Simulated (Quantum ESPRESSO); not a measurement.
# Grüneisen parameters and expansion of ScF3 (Pm-3m), part 3 of 8

Which modes of ScF3 drive its thermal expansion?

Measurements to reproduce:
- volume expansion coefficient -24 1e-6/K near room temperature (given in “Descriptors for thermal expansion in solids”, 2017, arXiv:1701.03966)

Quantum ESPRESSO 7.5; DFT LDA, scalar-relativistic, plane waves, PseudoDojo norm-conserving pseudopotentials.

So far. Step 2 (Probe on a coarse mesh): The start is under -3.2 GPa at this level and looks like an insulator or semiconductor on this mesh. Step 3 (Finding the static equilibrium): After the last step pw.x solved the final cell once more on a basis chosen for it, which moves the energy without moving the atoms.

### Step 4. Self-consistent run

A tight ground state at this cell gives the energy and pressure of this member.

File scf.in:

```
&control
   calculation = 'scf'
   prefix = 'x'
   outdir = './tmp'
   pseudo_dir = './pseudo'
   tprnfor = .true.
   tstress = .true.
/
&system
   ibrav = 0
   nat = 4
   ntyp = 2
   ecutwfc = 84.0
   occupations = 'fixed'
   nbnd = 18
/
&electrons
   conv_thr = 1.0d-12
   mixing_beta = 0.7
   electron_maxstep = 100
/
ATOMIC_SPECIES
 Sc     44.9559  Sc.upf
 F      18.9984  F.upf
CELL_PARAMETERS angstrom
     3.970287962    0.000000000    0.000000000
     0.000000000    3.970287962    0.000000000
     0.000000000    0.000000000    3.970287962
ATOMIC_POSITIONS crystal
 Sc     0.000000000   0.000000000   0.000000000
 F      0.500000000   0.000000000   0.000000000
 F      0.000000000   0.500000000   0.000000000
 F      0.000000000   0.000000000   0.500000000
K_POINTS automatic
 6 6 6 0 0 0
```

Launch:

```
OMP_NUM_THREADS=1 mpirun -n 8 pw.x -nk 8 -in scf.in > scf.out
```

Output:

```text
[banner, memory and clock lines left out]
Program PWSCF v.7.5

     Message from routine setup:
     using ibrav=0 with symmetry is DISCOURAGED, use correct ibrav instead

     G-vector sticks info

     bravais-lattice index     =            0
     lattice parameter (alat)  =       7.5028  a.u.
     unit-cell volume          =     422.3404 (a.u.)^3
     number of atoms/cell      =            4
     number of atomic types    =            2
     number of electrons       =        32.00
     number of Kohn-Sham states=           18
     kinetic-energy cutoff     =      84.0000  Ry
     charge density cutoff     =     336.0000  Ry
     scf convergence threshold =      1.0E-12
     mixing beta               =       0.7000
     number of iterations used =            8  plain     mixing
     Exchange-correlation= SLA  PW   NOGX NOGC
                           (   1   4   0   0   0   0   0)

     celldm(1)=   7.502757  celldm(2)=   0.000000  celldm(3)=   0.000000
     celldm(4)=   0.000000  celldm(5)=   0.000000  celldm(6)=   0.000000

     crystal axes: (cart. coord. in units of alat)
               a(1) = (   1.000000   0.000000   0.000000 )
               a(2) = (   0.000000   1.000000   0.000000 )
               a(3) = (   0.000000   0.000000   1.000000 )

     reciprocal axes: (cart. coord. in units 2 pi/alat)
               b(1) = (  1.000000  0.000000  0.000000 )
               b(2) = (  0.000000  1.000000  0.000000 )
               b(3) = (  0.000000  0.000000  1.000000 )

     PseudoPot. # 1 for Sc read from file:
     ./pseudo/Sc.upf
     Pseudo is Norm-conserving + core correction, Zval = 11.0
     Using radial grid of 1622 points,  6 beta functions with:
                l(1) =   0
                l(2) =   0
                l(3) =   1
                l(4) =   1
                l(5) =   2
                l(6) =   2

     PseudoPot. # 2 for F  read from file:
     ./pseudo/F.upf
     Pseudo is Norm-conserving + core correction, Zval =  7.0
     Using radial grid of  824 points,  5 beta functions with:
                l(1) =   0
                l(2) =   0
                l(3) =   1
                l(4) =   1
                l(5) =   2

     atomic species   valence    mass     pseudopotential
     Sc               11.00    44.95590     Sc( 1.00)
     F                 7.00    18.99840     F ( 1.00)

     48 Sym. Ops., with inversion, found

   Cartesian axes

     site n.     atom                  positions (alat units)
         1        Sc     tau(   1) = (   0.0000000   0.0000000   0.0000000  )
         2        F      tau(   2) = (   0.5000000   0.0000000   0.0000000  )
         3        F      tau(   3) = (   0.0000000   0.5000000   0.0000000  )
         4        F      tau(   4) = (   0.0000000   0.0000000   0.5000000  )

     number of k points=    20
                       cart. coord. in units 2pi/alat
        k(    1) = (   0.0000000   0.0000000   0.0000000), wk =   0.0092593
        k(    2) = (   0.0000000   0.0000000   0.1666667), wk =   0.0555556
        k(    3) = (   0.0000000   0.0000000   0.3333333), wk =   0.0555556
        k(    4) = (   0.0000000   0.0000000  -0.5000000), wk =   0.0277778
        k(    5) = (   0.0000000   0.1666667   0.1666667), wk =   0.1111111
        k(    6) = (   0.0000000   0.1666667   0.3333333), wk =   0.2222222
        k(    7) = (   0.0000000   0.1666667  -0.5000000), wk =   0.1111111
        k(    8) = (   0.0000000   0.3333333   0.3333333), wk =   0.1111111
        k(    9) = (   0.0000000   0.3333333  -0.5000000), wk =   0.1111111
        k(   10) = (   0.0000000  -0.5000000  -0.5000000), wk =   0.0277778
        k(   11) = (   0.1666667   0.1666667   0.1666667), wk =   0.0740741
        k(   12) = (   0.1666667   0.1666667   0.3333333), wk =   0.2222222
        k(   13) = (   0.1666667   0.1666667  -0.5000000), wk =   0.1111111
        k(   14) = (   0.1666667   0.3333333   0.3333333), wk =   0.2222222
        k(   15) = (   0.1666667   0.3333333  -0.5000000), wk =   0.2222222
        k(   16) = (   0.1666667  -0.5000000  -0.5000000), wk =   0.0555556
        k(   17) = (   0.3333333   0.3333333   0.3333333), wk =   0.0740741
        k(   18) = (   0.3333333   0.3333333  -0.5000000), wk =   0.1111111
        k(   19) = (   0.3333333  -0.5000000  -0.5000000), wk =   0.0555556
        k(   20) = (  -0.5000000  -0.5000000  -0.5000000), wk =   0.0092593

     Dense  grid:    43819 G-vectors     FFT dimensions: (  45,  45,  45)

     Initial potential from superposition of free atoms

     starting charge      31.9977, renormalised to      32.0000
     Starting wfcs are   22 randomized atomic wfcs

     per-process dynamical memory:    31.4 Mb

     Self-consistent Calculation

     iteration #  1     ecut=    84.00 Ry     beta= 0.70
     Davidson diagonalization with overlap
     ethr =  1.00E-02,  avg # of iterations =  1.9

     total energy              =    -244.55889951 Ry
     estimated scf accuracy    <       0.59401069 Ry

     iteration #  2     ecut=    84.00 Ry     beta= 0.70
     Davidson diagonalization with overlap
     ethr =  1.86E-03,  avg # of iterations =  4.2

     total energy              =    -244.68073075 Ry
     estimated scf accuracy    <       0.77968711 Ry

     iteration #  3     ecut=    84.00 Ry     beta= 0.70
     Davidson diagonalization with overlap
     ethr =  1.86E-03,  avg # of iterations =  3.0

     total energy              =    -244.83587744 Ry
     estimated scf accuracy    <       0.00319431 Ry

     iteration #  4     ecut=    84.00 Ry     beta= 0.70
     Davidson diagonalization with overlap
     ethr =  9.98E-06,  avg # of iterations =  5.8

     total energy              =    -244.84420260 Ry
     estimated scf accuracy    <       0.01030291 Ry

     iteration #  5     ecut=    84.00 Ry     beta= 0.70
     Davidson diagonalization with overlap
     ethr =  9.98E-06,  avg # of iterations =  4.2

     total energy              =    -244.84568711 Ry
     estimated scf accuracy    <       0.00018963 Ry

     iteration #  6     ecut=    84.00 Ry     beta= 0.70
     Davidson diagonalization with overlap
     ethr =  5.93E-07,  avg # of iterations =  5.2

     total energy              =    -244.84579609 Ry
     estimated scf accuracy    <       0.00014926 Ry

     iteration #  7     ecut=    84.00 Ry     beta= 0.70
     Davidson diagonalization with overlap
     ethr =  4.66E-07,  avg # of iterations =  3.9

     total energy              =    -244.84584414 Ry
     estimated scf accuracy    <       0.00002162 Ry

     iteration #  8     ecut=    84.00 Ry     beta= 0.70
     Davidson diagonalization with overlap
     ethr =  6.76E-08,  avg # of iterations =  2.8

     total energy              =    -244.84584812 Ry
     estimated scf accuracy    <       0.00000009 Ry

     iteration #  9     ecut=    84.00 Ry     beta= 0.70
     Davidson diagonalization with overlap
     ethr =  2.75E-10,  avg # of iterations =  6.3

     total energy              =    -244.84584846 Ry
     estimated scf accuracy    <       0.00000038 Ry

     iteration # 10     ecut=    84.00 Ry     beta= 0.70
     Davidson diagonalization with overlap
     ethr =  2.75E-10,  avg # of iterations =  4.1

     total energy              =    -244.84584850 Ry
     estimated scf accuracy    <       0.00000002 Ry

     iteration # 11     ecut=    84.00 Ry     beta= 0.70
     Davidson diagonalization with overlap
     ethr =  5.22E-11,  avg # of iterations =  4.5

     total energy              =    -244.84584851 Ry
     estimated scf accuracy    <          1.6E-10 Ry

     iteration # 12     ecut=    84.00 Ry     beta= 0.70
     Davidson diagonalization with overlap
     ethr =  4.95E-13,  avg # of iterations =  4.2

     total energy              =    -244.84584851 Ry
     estimated scf accuracy    <          3.0E-10 Ry

     iteration # 13     ecut=    84.00 Ry     beta= 0.70
     Davidson diagonalization with overlap
     ethr =  4.95E-13,  avg # of iterations =  2.9

     total energy              =    -244.84584851 Ry
     estimated scf accuracy    <          4.1E-11 Ry

     iteration # 14     ecut=    84.00 Ry     beta= 0.70
     Davidson diagonalization with overlap
     ethr =  1.30E-13,  avg # of iterations =  4.8

     total energy              =    -244.84584851 Ry
     estimated scf accuracy    <          2.6E-12 Ry

     iteration # 15     ecut=    84.00 Ry     beta= 0.70
     Davidson diagonalization with overlap
     ethr =  1.00E-13,  avg # of iterations =  1.0

     total energy              =    -244.84584851 Ry
     estimated scf accuracy    <          1.5E-12 Ry

     iteration # 16     ecut=    84.00 Ry     beta= 0.70
     Davidson diagonalization with overlap
     ethr =  1.00E-13,  avg # of iterations =  1.0

     End of self-consistent calculation

          k = 0.0000 0.0000 0.0000 (  5449 PWs)   bands (ev):

   -45.4953 -24.4964 -24.4964 -24.4964 -20.0173 -19.7374 -19.7374  -2.1131
    -2.1131  -2.1131  -0.9753  -0.9753  -0.9753  -0.9132  -0.9132  -0.9132
     6.0383   6.0383

          k = 0.0000 0.0000 0.1667 (  5502 PWs)   bands (ev):

   -45.4938 -24.6381 -24.4951 -24.4951 -19.9555 -19.7359 -19.5327  -2.4070
    -2.0812  -2.0812  -1.2182  -1.0969  -1.0969  -1.0093  -0.9300  -0.9300
     6.0495   6.2830

          k = 0.0000 0.0000 0.3333 (  5486 PWs)   bands (ev):

   -45.4908 -24.8889 -24.4924 -24.4924 -19.9231 -19.7327 -19.0515  -3.1429
    -1.9845  -1.9845  -1.5643  -1.3918  -1.3918  -1.0763  -0.9286  -0.9286
     6.0721   6.7696

          k = 0.0000 0.0000-0.5000 (  5478 PWs)   bands (ev):

   -45.4893 -25.0018 -24.4910 -24.4910 -19.9161 -19.7311 -18.8069  -3.5358
    -1.8838  -1.8838  -1.6736  -1.5862  -1.5862  -1.1093  -0.9266  -0.9266
     6.0834   7.0135

          k = 0.0000 0.1667 0.1667 (  5481 PWs)   bands (ev):

   -45.4923 -24.6382 -24.6350 -24.4937 -19.8801 -19.5817 -19.4946  -2.4123
    -2.3664  -2.0507  -1.5398  -1.1422  -1.1353  -1.1049  -1.0270  -0.8760
     6.2835   6.3037

          k = 0.0000 0.1667 0.3333 (  5483 PWs)   bands (ev):

   -45.4893 -24.8872 -24.6336 -24.4910 -19.8502 -19.5401 -19.0497  -3.1363
    -2.3402  -1.9798  -1.9576  -1.3910  -1.3322  -1.1115  -1.0584  -0.8211
     6.3149   6.7799

          k = 0.0000 0.1667-0.5000 (  5478 PWs)   bands (ev):

   -45.4878 -25.0001 -24.6321 -24.4896 -19.8444 -19.5371 -18.8054  -3.5324
    -2.2692  -2.1853  -1.8590  -1.5801  -1.4083  -1.1070  -1.0582  -0.8179
     6.3260   7.0237

          k = 0.0000 0.3333 0.3333 (  5492 PWs)   bands (ev):

   -45.4863 -24.8852 -24.8826 -24.4883 -19.8260 -19.0701 -19.0282  -3.1296
    -3.1098  -2.4702  -1.8733  -1.4273  -1.3154  -1.2972  -1.2951  -0.5631
     6.7899   6.8106

          k = 0.0000 0.3333-0.5000 (  5480 PWs)   bands (ev):

[...]
6.8107   7.0443

          k = 0.0000-0.5000-0.5000 (  5472 PWs)   bands (ev):

[...]
7.0548   7.0548

          k = 0.1667 0.1667 0.1667 (  5497 PWs)   bands (ev):

[...]
6.4892   6.5256

          k = 0.1667 0.1667 0.3333 (  5477 PWs)   bands (ev):

[...]
6.5336   6.9528

          k = 0.1667 0.1667-0.5000 (  5500 PWs)   bands (ev):

[...]
6.5449   7.1837

          k = 0.1667 0.3333 0.3333 (  5485 PWs)   bands (ev):

[...]
6.9716   6.9971

          k = 0.1667 0.3333-0.5000 (  5500 PWs)   bands (ev):

[...]
6.9950   7.2160

          k = 0.1667-0.5000-0.5000 (  5468 PWs)   bands (ev):

[...]
7.2270   7.2270

          k = 0.3333 0.3333 0.3333 (  5514 PWs)   bands (ev):

   -45.4818 -24.8814 -24.8777 -24.8777 -19.0951 -19.0239 -19.0239  -3.1118
    -3.0922  -3.0922  -2.4813  -2.3940  -2.3940  -0.6019  -0.6019  -0.5197
     7.3491   7.3903

          k = 0.3333 0.3333-0.5000 (  5522 PWs)   bands (ev):

   -45.4803 -24.9914 -24.8785 -24.8761 -19.0698 -19.0225 -18.7982  -3.5165
    -3.0936  -3.0828  -2.6359  -2.5651  -2.4103  -0.5735  -0.5176  -0.4520
     7.3873   7.5684

          k = 0.3333-0.5000-0.5000 (  5524 PWs)   bands (ev):

   -45.4788 -24.9897 -24.9897 -24.8757 -19.0447 -18.7968 -18.7968  -3.5298
    -3.4964  -3.0786  -2.7773  -2.5863  -2.5863  -0.4836  -0.4836  -0.3602
     7.5951   7.5952

          k =-0.5000-0.5000-0.5000 (  5520 PWs)   bands (ev):

   -45.4773 -24.9880 -24.9880 -24.9880 -18.7954 -18.7954 -18.7954  -3.5407
    -3.4945  -3.4945  -2.7625  -2.7625  -2.7625  -0.3589  -0.3589  -0.3589
     7.7913   7.7913

     highest occupied, lowest unoccupied level (ev):    -0.3589    6.0383

!    total energy              =    -244.84584851 Ry
     estimated scf accuracy    <          7.8E-14 Ry

     The total energy is the sum of the following terms:
     one-electron contribution =    -157.25486803 Ry
     hartree contribution      =      91.01458776 Ry
     xc contribution           =     -48.52301395 Ry
     ewald contribution        =    -130.08255428 Ry

     convergence has been achieved in  16 iterations

     Forces acting on atoms (cartesian axes, Ry/au):

     atom    1 type  1   force =     0.00000000    0.00000000    0.00000000
     atom    2 type  2   force =     0.00000000    0.00000000    0.00000000
     atom    3 type  2   force =     0.00000000    0.00000000    0.00000000
     atom    4 type  2   force =     0.00000000    0.00000000    0.00000000

     Total force =     0.000000     Total SCF correction =     0.000000

     Computing stress (Cartesian axis) and pressure

          total   stress  (Ry/bohr**3)                   (kbar)     P=       -0.11
  -0.00000076   0.00000000   0.00000000           -0.11        0.00        0.00
   0.00000000  -0.00000076   0.00000000            0.00       -0.11        0.00
   0.00000000   0.00000000  -0.00000076            0.00        0.00       -0.11

     XML data file, charge density, pseudopotentials, collected wavefunctions
```

Elapsed: 9.7 s, on 8 MPI ranks of Arm Neoverse V1, shared host; 77 s of CPU time.

On a basis chosen for the relaxed cell the pressure is -0.011 GPa, small enough for phonons.

(Part 3 of 8 ends here.)

[Logs are printed without paths, hosts, clocks, repeated set-up lines and the standing remarks that a program may print on its own settings, such as how far it seeks lower states.]

[Hosts, paths, dates, database ids (printed as entryN), source tags and the programs' standing remarks are cut or masked in the printed files.]

[A step with changed settings may run another functional than the one named; its input shows which.]

[Pressures of single members of a volume series are the stress at the run's cutoff; with an incomplete basis they can lie off −dE/dV of the same runs, and they are not shown converged.]
